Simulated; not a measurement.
# SrHfO3 (P4mm): how G0W0 depends on its starting point

One-shot GW is not self-consistent; how far does the start matter for SrHfO3 (P4mm)?

Calculated with an electronic-structure code; G0W0 on several functionals, plane waves, PAW.

## Step 1: The structure

Symmetry: P4mm, No. 99, tetragonal system. The conventional cell has a = 4.138 Å, b = 4.138 Å, c = 4.147 Å, α = 90.00°, β = 90.00°, γ = 90.00°. Nearest to Sr lie 12 O at 2.82 to 3.05 Å. Nearest to Hf lie 6 O at 2.04 to 2.10 Å. O has 2 Hf at 2.07 Å and 4 Sr at 2.82 to 3.05 Å nearest. Nearest to O lie 2 Hf at 2.04 to 2.10 Å and 4 Sr at 2.93 Å. Farther neighbours and most contacts between anions are not listed.

The cell and positions are those that the Materials Project relaxed with its own functionals (PBE, PBE+U or r2SCAN), kept fixed. Spin-orbit coupling is left out unless a step names it.

## Step 2: G0W0 on LDA

Now the one-shot GW correction: screening in the RPA, then the self-energy of the levels asked for. This step takes PAW set soft_1 files.

This step: G0W0 on LDA, plane waves, PAW; PAW set soft_1.

The input, input.yaml:

```yaml
crystal:
  lattice:
    - [4.138109, 0.0, 0.0]
    - [0.0, 4.138109, 0.0]
    - [0.0, 0.0, 4.146736]
  atoms:
    - { symbol: Sr, position: [0.5, 0.5, 0.514816] }
    - { symbol: Hf, position: [0.0, 0.0, 0.992819] }
    - { symbol: O, position: [0.5, 0.0, 0.975217] }
    - { symbol: O, position: [0.0, 0.5, 0.975217] }
    - { symbol: O, position: [0.0, 0.0, 0.485932] }
kpoints:
  mp_grid: { grid: [4, 4, 4] }
hamiltonian:
  xc: lda
  pseudopotentials: { kind: paw, paw: { folder: soft_1 }, xc_functional: pbe }
scf:
  occupations: { method: fixed }
gw:
  n_empty_bands: 261
  ecut_chi: 138
  qp_bands: [v2, c2]
  qp_kpoints: band_edges
  screening: { model: contour_deformation }
```

Started as:

```bash
> dft run input.yaml --threads 3 --pin off --max-ram 92160MiB --backend cuda --events-out ev --progress --plain --runs-dir out --devices 1 --max-vram 13GiB
```

Numbers of over 12 decimals in the logs are rounded to 6 here.

The log of the run:

```text
GPUs: using 1 of 1 available (devices: 1).
Engine: dft, x86_64-unknown-linux-gnu
Pseudopotentials: kind: paw
Pseudopotential: Sr, paw, valence charge 10, recommended cutoff 420 eV (normal), soft_1/Sr.paw
Pseudopotential: Hf, paw, valence charge 26, recommended cutoff 420 eV (normal), soft_1/Hf.paw
Pseudopotential: O, paw, valence charge 6, recommended cutoff 420 eV (normal), soft_1/O.paw
Functional definition: SPW92
  exchange = slater_x
  correlation = pw_c
device memory: the entry about to start is reckoned to put 1.1 GiB on a device that reports 62.0 GiB free (of which the cap on the GPU budget leaves the run 13.0 GiB)
GPU FFT provider: cuFFT
GPU libraries: cuBLAS 13.8.2, cuFFT 12.4.0, cuSOLVER 12.3.4
Crystal: 5 atoms, lattice volume = 71.008 Å³
Basis set: ecut = 420 eV, 1357 PW (Γ)
Bands: 33, of which v1, the nominal top of the filled ones, is band 27 counted from 1 (26 counted from 0)
Symmetry: 8 space group operations
Space group: P4mm (ITA 99), of the structure as read, at distance tolerance 4.1e-5 Å
k-points: 18 of 64 (time reversal used)
Non-local potential: Sr, projectors of the file, l = 0: 3, l = 1: 2, l = 2: 2
Non-local potential: Hf, projectors of the file, l = 0: 3, l = 1: 2, l = 2: 2, l = 3: 3
Non-local potential: O, projectors of the file, l = 0: 2, l = 1: 2, l = 2: 1
PAW form: soft (Blöchl's): semilocal exchange-correlation on the pseudo side does not see the compensation charge
PAW frozen core: Sr, regenerated for the run's functional, and the local potential with it (the file was generated under x = pbe(κ = 0.804, μ = 0.219515), c = pbe(β = 0.066725))
PAW frozen core: Hf, regenerated for the run's functional, and the local potential with it (the file was generated under x = pbe(κ = 0.804, μ = 0.219515), c = pbe(β = 0.066725))
PAW frozen core: O, regenerated for the run's functional, and the local potential with it (the file was generated under x = pbe(κ = 0.804, μ = 0.219515), c = pbe(β = 0.066725))
PAW one-centre angular grid: Sr, 110 points (default); XC on 64 Gauss nodes
PAW one-centre angular grid: Hf, 590 points (default); XC on 64 Gauss nodes
PAW one-centre angular grid: O, 110 points (default); XC on 64 Gauss nodes
Initial density: superposition of atomic densities (chi_scale 0.1, normalization cell, long waves kept (reshape's long-wave potential 0.00 eV rms))
Initial wavefunctions: pseudopotential atomic-orbital guess
GPU buffer pool allocated for 27000 grid points (all kernels)
GPU transforms: local potential and band sums: pruned to the plane-wave sphere, on 27×27×27
Functional: x = slater, c = lda
SCF iter   1: F=—  HF=-20598.484771 eV  |F-HF|=—  |Δ(HF+E_count)|=         —  Δρ=9.27e-2  dr2=5.08e0  ethr=3.10e-3  ⟨swp⟩=5.2  Hψ=2218  notcnv=0  defer=58
preconditioner: auto → Resta (q_TF=auto, 2.607 Å⁻¹)  ε∞=4.6  [insulator: Δε(μ)=2.078 eV  Ē_g=15.341 eV  n_scr=18 (ndim 8)  ℏωp=29.2 eV  f_vac=0.000  ε∞_Penn≈4.6]
SCF iter   2: F=—  HF=-20597.308933 eV  |F-HF|=—  |Δ(HF+E_count)|=    1.18e0  Δρ=3.42e-2  dr2=7.38e-1  ethr=3.10e-3  ⟨swp⟩=3.1  Hψ=1340  notcnv=0  defer=58
SCF iter   3: F=—  HF=-20597.113379 eV  |F-HF|=—  |Δ(HF+E_count)|=   1.96e-1  Δρ=1.84e-2  dr2=2.16e-1  ethr=1.37e-3  ⟨swp⟩=2.0  Hψ=910  notcnv=0  defer=63
SCF iter   4: F=—  HF=-20597.067152 eV  |F-HF|=—  |Δ(HF+E_count)|=   4.62e-2  Δρ=5.97e-3  dr2=1.50e-2  ethr=4.00e-4  ⟨swp⟩=3.0  Hψ=1131  notcnv=0  defer=66
SCF iter   5: F=—  HF=-20597.070097 eV  |F-HF|=—  |Δ(HF+E_count)|=   2.94e-3  Δρ=2.16e-3  dr2=3.13e-3  ethr=2.78e-5  ⟨swp⟩=2.4  Hψ=1031  notcnv=0  defer=68
SCF iter   6: F=—  HF=-20597.068736 eV  |F-HF|=—  |Δ(HF+E_count)|=   1.36e-3  Δρ=4.46e-4  dr2=1.45e-4  ethr=5.80e-6  ⟨swp⟩=2.0  Hψ=1088  notcnv=0  defer=70
SCF iter   7: F=—  HF=-20597.068835 eV  |F-HF|=—  |Δ(HF+E_count)|=   9.89e-5  Δρ=1.66e-4  dr2=1.92e-5  ethr=2.68e-7  ⟨swp⟩=2.0  Hψ=1050  notcnv=0  defer=63
SCF iter   8: F=—  HF=-20597.068841 eV  |F-HF|=—  |Δ(HF+E_count)|=   5.20e-6  Δρ=6.45e-5  dr2=2.82e-6  ethr=3.56e-8  ⟨swp⟩=2.0  Hψ=1011  notcnv=0  defer=56
SCF iter   9: F=—  HF=-20597.068841 eV  |F-HF|=—  |Δ(HF+E_count)|=   1.56e-7  Δρ=5.98e-5  dr2=1.99e-6  ethr=5.22e-9  ⟨swp⟩=2.1  Hψ=953  notcnv=0  defer=56
SCF iter  10: F=-20597.068840 eV  HF=-20597.068840 eV  |F-HF|=1.19e-8  |Δ(HF+E_count)|=   4.17e-7  Δρ=9.01e-6  dr2=4.57e-8  ethr=1.85e-10  ⟨swp⟩=11.1  Hψ=2973  notcnv=0
SCF 1 converged in 10 iterations: F = -20597.068840 eV  dr2 = 4.57e-8
  greatest PAW one-centre occupation: 0.998 electrons in one spin orbital (limit 2), on the Hf atom at site 1 (counted from 0), in its partial waves of l = 3
device memory: the entry about to start is reckoned to put 1.7 GiB on a device that reports 67.5 GiB free (of which the cap on the GPU budget leaves the run 13.0 GiB)
NSCF: frozen V_eff on 18 k-points
the band table was solved once the SCF had ended and its energy, with any forces and stress, was formed, with the checks that follow a solve (2576 applications of the Hamiltonian). They found nothing against the state; the energy, forces and stress were not computed again (output.eigenvalues in the input reference)
device memory: the entry about to start is reckoned to put 4.8 GiB on a device that reports 70.4 GiB free (of which the cap on the GPU budget leaves the run 13.0 GiB)
NSCF: frozen V_eff on 18 k-points
G₀W₀ screening: q 1/18
[... further progress lines ...]
SCF converged after 10 iterations
Free energy (F): -20597.068840 eV
Harris-Foulkes:  -20597.068840 eV  (|F-HF|=1.19e-8)
Internal energy: -20597.068840 eV  (E = F + TS)
E sigma→0 (E₀):  -20597.068840 eV
Fermi energy:    9.740438 eV
--- Per-component energies (eV) ---
  E_band       = -186.862351
  E_kinetic    = 1140.042264
  E_local      = -9608.642906  (includes V_loc(G=0)·N_el)
  E_nonlocal   = 478.547985
  E_hartree    = 4368.875754
  E_xc         = -649.411920
  E_vxc        = -682.453011  (∫ρ·V_xc dr)
  E_paw        = -10506.151594  (= ΣΔE_a)
  E_vpaw       = -252.104448  (= ΣTr[D̂ρ^β])
  E_aug_tail   = 0.002435  (compensation charges beyond the density's cutoff)
  E_ewald      = -5823.372846
  E_core_change = 3.041987  (= ΣΔE_core)
  E_smearing   = -0.000000  (= −TS)
  E_closure    = -0.000000  (closes the sum)
  Σ components = -20597.068840   (vs F -20597.068840, Δ=0.00e0)
--- Band table (eV; the first three rows and the last of 18) ---
  k-point 0: bands = [... 23 lower, 8.7736, 9.4913, 9.4913, 9.5152, 13.3471, 13.4256, 13.4256, 14.0701, ... 2 higher]
  k-point 1: bands = [... 23 lower, 8.2629, 8.4143, 9.3743, 9.3743, 13.5792, 14.6691, 14.6691, 15.1727, ... 2 higher]
  k-point 2: bands = [... 23 lower, 7.7884, 8.1203, 9.3116, 9.3116, 13.8728, 16.0997, 16.1312, 16.1312, ... 2 higher]
  k-point 17: bands = [... 23 lower, 6.3032, 9.7142, 9.7404, 9.7404, 15.8641, 15.8641, 15.8807, 17.4398, ... 2 higher]
--- G₀W₀: contour deformation, 6 samples at zero and on the imaginary axis and 1 off it, 64 q-points, 261 empty bands' worth ---
  eigenvalues of the whole cell's RPA ε∞ on this k-mesh (on a slab, of 1 + 4πα/V) = 4.4121, 4.4128, 4.4128; static W/v taken at q = 0 is 0.226627
  bands read: the sum over 288 bands ends inside a degenerate multiplet in 2 slots, whose members it reads at an even weight; the widest, k=0: bands 288 to 289 (counted from 1) at 1/2 each
  gw.qp_kpoints: band_edges: 12 of 18 stored k-points solved, in 1 pass; an edge of the gap read off the rows below is read off those points alone
    valence top: of the k-points left out ik 7 came nearest to being solved in a further pass, in band 27 (counted from 1, as in the quasiparticle table): it holds the edge there only if its correction is more favourable than any solved in that band by at least 0.510 eV; those differ by 0.098 eV
    conduction bottom: of the k-points left out ik 4 came nearest to being solved in a further pass, in band 28 (counted from 1, as in the quasiparticle table): it holds the edge there only if its correction is more favourable than any solved in that band by at least 1.379 eV; those differ by 0.226 eV
    ik  band        ε_KS         Σx   Σc(E_QP)       V_xc       Z   E_QP_lin       E_QP  E_QP is
     0    26      9.4913   -27.6166     4.5167   -22.4735  0.7601     8.8601     8.8649  root
     0    27      9.5152   -27.7338     4.5452   -22.5597  0.7601     8.8815     8.8863  root
     0    28     13.3471    -9.7448    -4.5589   -15.5256  0.8238    14.5829    14.5689  root
     0    29     13.4256    -9.8660    -4.5355   -15.6226  0.8229    14.6607    14.6468  root
     1    26      9.3743   -27.5753     4.5436   -22.3920  0.7600     8.7295     8.7346  root
     1    27      9.3743   -27.5753     4.5436   -22.3920  0.7600     8.7295     8.7346  root
     1    28     13.5792   -10.0379    -4.6370   -15.9184  0.8214    14.8376    14.8226  root
     1    29     14.6691   -11.3845    -4.5778   -17.2664  0.8066    15.9918    15.9732  root
     2    26      9.3116   -27.6042     4.5772   -22.3764  0.7599     8.6557     8.6610  root
     2    27      9.3116   -27.6042     4.5772   -22.3764  0.7599     8.6557     8.6610  root
     2    28     13.8728   -10.5462    -4.7501   -16.5697  0.8175    15.1628    15.1462  root
     2    29     16.0997    -8.4384    -4.4993   -14.2098  0.8145    17.3897    17.3718  root
     3    26      9.3513   -27.4699     4.5216   -22.3080  0.7600     8.7060     8.7111  root
     3    27      9.3852   -27.6174     4.5533   -22.4222  0.7601     8.7382     8.7432  root
     3    28     13.6402   -10.1406    -4.6096   -15.9920  0.8208    14.8969    14.8820  root
     3    29     14.5731   -10.9027    -4.5340   -16.7235  0.8097    15.8775    15.8599  root
     6    26      9.2817   -27.4866     4.5566   -22.2779  0.7598     8.6242     8.6296  root
     6    27      9.3147   -27.6257     4.5858   -22.3860  0.7599     8.6555     8.6609  root
     6    28     13.9365   -10.6527    -4.7316   -16.6575  0.8169    15.2263    15.2097  root
     6    29     15.7822   -10.2748    -4.6151   -16.2181  0.8032    17.1317    17.1103  root
     8    26      8.8293   -27.8100     4.7011   -22.3903  0.7621     8.1041     8.1108  root
     8    27      9.6827   -25.4361     4.3298   -20.5436  0.7514     9.1160     9.1201  root
     8    28     16.0446   -13.1571    -4.8863   -19.4914  0.7828    17.5226    17.4926  root
     8    29     16.0720   -13.1794    -4.8860   -19.5169  0.7826    17.5536    17.5235  root
[...]
16    26      9.1944   -24.8636     4.3334   -19.9032  0.7511     8.5620     8.5674  root
    16    27      9.6799   -25.4968     4.3371   -20.6008  0.7514     9.1171     9.1211  root
    16    28     16.1314   -10.6719    -4.7378   -16.7775  0.8008    17.5229    17.4992  root
    16    29     16.1314   -10.6719    -4.7378   -16.7775  0.8008    17.5229    17.4992  root
    17    26      9.7404   -25.5955     4.3439   -20.6954  0.7513     9.1804     9.1843  root
    17    27      9.7404   -25.5955     4.3439   -20.6954  0.7513     9.1804     9.1843  root
    17    28     15.8641    -7.5520    -4.6134   -13.4330  0.8275    17.1486    17.1318  root
    17    29     15.8641    -7.5520    -4.6134   -13.4330  0.8275    17.1486    17.1318  root
```

Wall time 22 s (1 × NVIDIA H100 80GB HBM3 (shared by 6 runs) with 3 threads of AMD EPYC 7R13 (Zen 3), shared host); peak memory 1.4 GiB.

Numbers from this step:

| Property | Result |
| --- | --- |
| bands summed | 288 |
| RPA ε∞ on this mesh (eigenvalues) | 4.412, 4.413, 4.413 |
| plane waves in the screening matrix | 251 |
| q-points in the mesh | 64 |
| G0W0 gap on the mesh | 5.385 eV |
| k of the valence top | -0.5, -0.5, -0.5 |
| k of the conduction bottom | 0, 0, 0 |
| starting gap on the mesh | 3.607 eV |
| Z at the valence top | 0.7513 |
| Z at the conduction bottom | 0.8238 |
| least direct G0W0 gap on the computed points | 5.683 eV |

The gap on the mesh goes from 3.61 eV to 5.38 eV, a correction of +1.78 eV. Between the two edge states, bare exchange in place of the xc potential would open the gap by 10.68 eV, and correlation takes back 8.90 eV.

(Part 1 of 2 ends here.)

[Paths, hosts, dates, memory and timing lines, banners, echoed tables and standing remarks are left out of the program output.]

[Logs are printed without paths, hosts, clocks, repeated set-up lines and the standing remarks that a program may print on its own settings, such as how far it seeks lower states.]

[Runs of the session that timed out or met a known fault of the program may be left out.]

[Cells called generated may have been cut or substituted from an entry of the Crystallography Open Database or the Materials Project.]

[Hosts, paths, dates, database ids (printed as entryN), source tags and the programs' standing remarks are cut or masked in the printed files.]
